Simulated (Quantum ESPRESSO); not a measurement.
## SrMn2P2: where do free moments turn?

The moments of SrMn2P2 start in several directions and relax. Which textures last, and at what energy?

Method: LDA; plane waves with GBRV 1.5 LDA potentials, no spin-orbit coupling, in Quantum ESPRESSO 7.5.

Report form: the programs' logs are mostly left out.

**1. Set-up**

It takes space group P-3m1 (No. 164, trigonal). Conventional cell: a = 3.852 Å, b = 3.852 Å, c = 7.126 Å, α = 90.00°, β = 90.00°, γ = 120.00°. Sr has 6 P at 3.06 Å nearest. Nearest to Mn lie 4 P at 2.27 to 2.32 Å. Nearest to P lie 4 Mn at 2.27 to 2.32 Å and 3 Sr at 3.06 Å. Farther neighbours are not listed.

The cell comes from Materials Project 2023-11-01, a database of computed structures, and need not be the stable phase.

**2. Start 1: collinear parallel**

pw.in

```
&CONTROL
  calculation = 'scf'
  prefix = 'pwscf'
  outdir = './tmp'
  pseudo_dir = './pseudo'
  disk_io = 'nowf'
/
&SYSTEM
  ibrav = 0
  celldm(1) = 8
  nat = 5
  ntyp = 3
  ecutwfc = 34
  ecutrho = 238
  nbnd = 68
  occupations = 'smearing'
  smearing = 'fd'
  degauss = 0.00734986
  noncolin = .true.
  starting_magnetization(1) = 0
  starting_magnetization(2) = 0.2333
  angle1(2) = 0
  angle2(2) = 0
  starting_magnetization(3) = 0
/
&ELECTRONS
  conv_thr = 1d-08
  electron_maxstep = 150
  mixing_beta = 0.3
/
ATOMIC_SPECIES
Sr     87.6200 sr_lda_v1.uspp.F.UPF
Mn     54.9380 mn_lda_v1.5.uspp.F.UPF
P      30.9738 p_lda_v1.5.uspp.F.UPF
CELL_PARAMETERS alat
   0.9098384949881    0.0000000000000    0.0000000000000
  -0.4549192474941    0.7879432500050    0.0000000000000
   0.0000000000000    0.0000000000000    1.6832137829217
ATOMIC_POSITIONS crystal
Sr      0.0000000000    0.0000000000    0.0000000000
Mn      0.6666666700    0.3333333300    0.3877740000
Mn      0.3333333300    0.6666666700    0.6122260000
P       0.6666666700    0.3333333300    0.7059410000
P       0.3333333300    0.6666666700    0.2940590000
K_POINTS automatic
5 5 3 0 0 0
```

On the command line:

```sh
OMP_NUM_THREADS=1 mpirun -n 4 pw.x -nk 4 -in pw.in > pw.out
```

It took 36 s on 4 MPI ranks of Intel Xeon 6975P-C (Granite Rapids), shared host; peak memory 0.57 GiB.

Spin moment in the atom's sphere by atom:

| atom | x (μB) | y (μB) | z (μB) | size |
| --- | --- | --- | --- | --- |
| Sr1 | 0.00 | 0.00 | 0.00 | 0.00 |
| Mn2 | 0.00 | 0.00 | 1.77 | 1.77 |
| Mn3 | 0.00 | 0.00 | 1.77 | 1.77 |
| P4 | 0.00 | 0.00 | -0.06 | 0.06 |
| P5 | 0.00 | 0.00 | -0.06 | 0.06 |

Read from the output:

```
smearing term TS       : 0.1262 eV
magnetization          : 0, 0, 3.734 μB
absolute magnetization : 4.149 μB
final state            : ferromagnetic
```

**3. Start 2: collinear alternating**

pw.in: that of step 2 with these lines changed.

```diff
@@ -11,3 +11,3 @@
   nat = 5
-  ntyp = 3
+  ntyp = 4
   ecutwfc = 34
@@ -23,3 +23,6 @@
   angle2(2) = 0
-  starting_magnetization(3) = 0
+  starting_magnetization(3) = 0.2333
+  angle1(3) = 180
+  angle2(3) = 0
+  starting_magnetization(4) = 0
 /
@@ -32,3 +35,4 @@
 Sr     87.6200 sr_lda_v1.uspp.F.UPF
-Mn     54.9380 mn_lda_v1.5.uspp.F.UPF
+Mn1    54.9380 mn_lda_v1.5.uspp.F.UPF
+Mn2    54.9380 mn_lda_v1.5.uspp.F.UPF
 P      30.9738 p_lda_v1.5.uspp.F.UPF
@@ -40,4 +44,4 @@
 Sr      0.0000000000    0.0000000000    0.0000000000
-Mn      0.6666666700    0.3333333300    0.3877740000
-Mn      0.3333333300    0.6666666700    0.6122260000
+Mn1     0.6666666700    0.3333333300    0.3877740000
+Mn2     0.3333333300    0.6666666700    0.6122260000
 P       0.6666666700    0.3333333300    0.7059410000
```

The job ended after 52 s (4 MPI ranks; peak memory 0.61 GiB; 3.5 min of CPU time).

Spin moment in the atom's sphere by atom:

```csv
atom,x (μB),y (μB),z (μB),size
Sr1,0.00,0.00,0.00,0.00
Mn2,0.00,0.00,2.17,2.17
Mn3,0.00,0.00,-2.17,2.17
P4,0.00,0.00,0.02,0.02
P5,0.00,0.00,-0.02,0.02
```

Numbers from this step:

| Item | Value |
| --- | --- |
| smearing term TS | 0.1384 eV |
| magnetization | 0, 0, 0 μB |
| absolute magnetization | 5.099 μB |
| final state | antiferromagnetic |

**4. Start 3: random 1**

pw.in: that of step 3 with these lines changed.

```diff
@@ -21,8 +21,9 @@
   starting_magnetization(2) = 0.2333
-  angle1(2) = 0
-  angle2(2) = 0
-  starting_magnetization(3) = 0.2333
-  angle1(3) = 180
-  angle2(3) = 0
+  angle1(2) = 53.2
+  angle2(2) = 71.656
+  starting_magnetization(3) = 0.2334
+  angle1(3) = 118.089
+  angle2(3) = -83.036
   starting_magnetization(4) = 0
+  nosym = .true.
 /
```

The job ended after 5.3 min (4 MPI ranks; peak memory 0.84 GiB).

Spin moment in the atom's sphere by atom:

```
atom  x (μB)  y (μB)  z (μB)  size
 Sr1    0.00    0.00    0.00  0.00
 Mn2    0.16    1.81    1.19  2.17
 Mn3   -0.16   -1.81   -1.18  2.17
  P4    0.00    0.02    0.01  0.02
  P5    0.00   -0.02   -0.01  0.02
```

This step gave:

* smearing term TS: 0.1384 eV
* magnetization: 0.002, 0, 0.001 μB
* absolute magnetization: 5.099 μB
* final state: antiferromagnetic

**5. Start 4: two sublattices 150 degrees apart**

pw.in: that of step 4 with these lines changed.

```diff
@@ -21,9 +21,8 @@
   starting_magnetization(2) = 0.2333
-  angle1(2) = 53.2
-  angle2(2) = 71.656
-  starting_magnetization(3) = 0.2334
-  angle1(3) = 118.089
-  angle2(3) = -83.036
+  angle1(2) = 90
+  angle2(2) = 0
+  starting_magnetization(3) = 0.2333
+  angle1(3) = 90
+  angle2(3) = 150
   starting_magnetization(4) = 0
-  nosym = .true.
 /
```

Wall time 5.7 min (4 MPI ranks); peak memory 0.84 GiB; 23 min of CPU time.

Spin moment in the atom's sphere by atom:

```csv
atom,x (μB),y (μB),z (μB),size
Sr1,0.00,0.00,0.00,0.00
Mn2,2.10,-0.56,0.00,2.17
Mn3,-2.10,0.56,0.00,2.17
P4,0.02,-0.01,0.00,0.02
P5,-0.02,0.01,0.00,0.02
```

This step gave:

```yaml
smearing_term_ts: 0.1385 eV
magnetization: 0, 0.001, 0 μB
absolute_magnetization: 5.098 μB
final_state: antiferromagnetic
```

**6. What a mistake does**

One input was spoiled on purpose, to see how the program answers.

pw.in

```
&CONTROL
  calculation = 'scf'
  prefix = 'pwscf'
  outdir = './tmp'
  pseudo_dir = './pseudo'
  disk_io = 'nowf'
/
&SYSTEM
  ibrav = 0
  nat = 5
  ntyp = 3
  ecutwfc = 34
  ecutrho = 238
  nbnd = 38
  occupations = 'smearing'
  smearing = 'fd'
  degauss = 0.00734986
  nspin = 2
  starting_magnetization(1) = 0
  starting_magnetization(2) = 0.2333
  starting_magnetization(3) = 0
/
&ELECTRONS
  conv_thr = 1d-08
  electron_maxstep = 60
  mixing_beta = 1.5
  mixing_ndim = 1
/
ATOMIC_SPECIES
Sr     87.6200 sr_lda_v1.uspp.F.UPF
Mn     54.9380 mn_lda_v1.5.uspp.F.UPF
P      30.9738 p_lda_v1.5.uspp.F.UPF
CELL_PARAMETERS angstrom
   3.8517263772    0.0000000000    0.0000000000
  -1.9258631886    3.3356928911    0.0000000000
   0.0000000000    0.0000000000    7.1257470000
ATOMIC_POSITIONS crystal
Sr      0.0000000000    0.0000000000    0.0000000000
Mn      0.6666666700    0.3333333300    0.3877740000
Mn      0.3333333300    0.6666666700    0.6122260000
P       0.6666666700    0.3333333300    0.7059410000
P       0.3333333300    0.6666666700    0.2940590000
K_POINTS automatic
5 5 3 0 0 0
```

It took 4 min on 4 MPI ranks; peak memory 0.45 GiB.

Residual by cycle:

cycle, log10 residual and a bar from the least value:
```
        1        1.4 
        4        3.5 ###################
        8        4.4 ############################
       11        4.4 ############################
       14        4.5 ############################
       17        4.5 ############################
       21        4.7 ##############################
       24        4.7 ##############################
       27        4.7 ##############################
       30        4.7 ##############################
       34        4.4 ############################
       37        4.4 ############################
```

The run was cut off at its time limit.

After 37 cycles the residual stands at 25705.

The fault put into the input: mixing far too strong.

**7. The textures together**

Textures, by row:

```
                            start        final state  energy over the lowest (meV a seeded atom)  smallest moment (μB)  largest moment (μB)  net moment (μB a cell)  angles to the first moment (degrees)
               collinear parallel      ferromagnetic                                       14.31                 1.773                1.773                   3.734                                     0
            collinear alternating  antiferromagnetic                                           0                 2.171                2.171                       0                                   180
                         random 1  antiferromagnetic                                           0                 2.171                2.171                0.002173                                   180
two sublattices 150 degrees apart  antiferromagnetic                                           0                 2.171                2.171                 7.05e-4                                   180
```

**8. Outcome**

* lowest start: collinear alternating, random 1 and two sublattices 150 degrees apart
* its final state: antiferromagnetic
* its moments: 2.17 μB
* its net moment: 0 μB a cell

**Reading.** No finished start ends non-collinear. The mesh is coarse, so differences of some ten meV can be noise where moments are itinerant. Without spin–orbit coupling only the angles between moments matter. The cell holds only so many moments, so longer spirals cannot form in it. Energies are free energies at an electronic temperature of 1160 K, which lowers moments and differences where the moments are itinerant. The cutoff lies under the 40 Ry that these files are usually run at.

[Logs and program files are shortened in this print: banners, set-up blocks, solver, clock and traceback lines can be left out without a mark of their own.]

[Logs are printed without paths, hosts, clocks, repeated set-up lines and the standing remarks that a program may print on its own settings, such as how far it seeks lower states.]

[Hosts, paths, dates, database ids (printed as entryN), source tags and the programs' standing remarks are cut or masked in the printed files.]

[Where a cell is said to come from a database of computed structures, the database is the Materials Project.]
